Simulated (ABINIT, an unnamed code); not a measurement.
Planning a run of ABINIT 10.8.3.22 (patched build) on NaH (Fm-3m). The input:

```
acell 3*1.0 Angstrom
rprim 
  -0.000000000000 2.386421665200 2.386421665200
  2.386421665200 -0.000000000000 2.386421665200
  2.386421665200 2.386421665200 -0.000000000000
ntypat 2
znucl 11 1
natom 2
typat 1 2
xred 
  0.000000000000 0.000000000000 0.000000000000
  0.500000000000 0.500000000000 0.500000000000
pp_dirpath "pseudos"
pseudos "Na.upf, H.upf"
ecut 38
ngkpt 4 4 4
nshiftk 1
shiftk 0 0 0
kptopt 1
chksymbreak 0
istwfk *1
occopt 1
irdwfk 1
optdriver 4
nband 86
gwcalctyp 0
ecutsigx 38
symsigma 1
nkptgw 3
kptgw 
  -0.2500000000 0.5000000000 0.2500000000
  0.5000000000 0.0000000000 0.0000000000
  0.0000000000 0.0000000000 0.0000000000
bdgw 
  4 7
  3 7
  2 9
ecuteps 8
irdscr 1
ppmodel 1
indata_prefix "in"
outdata_prefix "out"
tmpdata_prefix "tmp"
```

```sh
abinit run.abi > log
```

Question: Estimate wall time and host memory on 1 MPI rank of Arm Neoverse V2, shared host.

It took 23 s; on shared hardware allow 12 s to 46 s. Peak host memory was 0.27 GiB.

[Paths, hosts, dates, memory and timing lines, banners, echoed tables and standing remarks are left out of the program output.]

[Logs are printed without paths, hosts, clocks, repeated set-up lines and the standing remarks that a program may print on its own settings, such as how far it seeks lower states.]

[Runs of the session that timed out or met a known fault of the program may be left out.]

[Hosts, paths, dates, database ids (printed as entryN), source tags and the programs' standing remarks are cut or masked in the printed files.]

[G0W0 gaps are taken among the corrected bands and points alone; a level outside them can change the order at an edge.]

[Where the unnamed code stands beside ABINIT at settings called matched, ABINIT's density can come from a denser mesh and the files from another edition; pairs whose starting gaps differed by over 0.03 eV were left out, so agreement reads better than it is.]
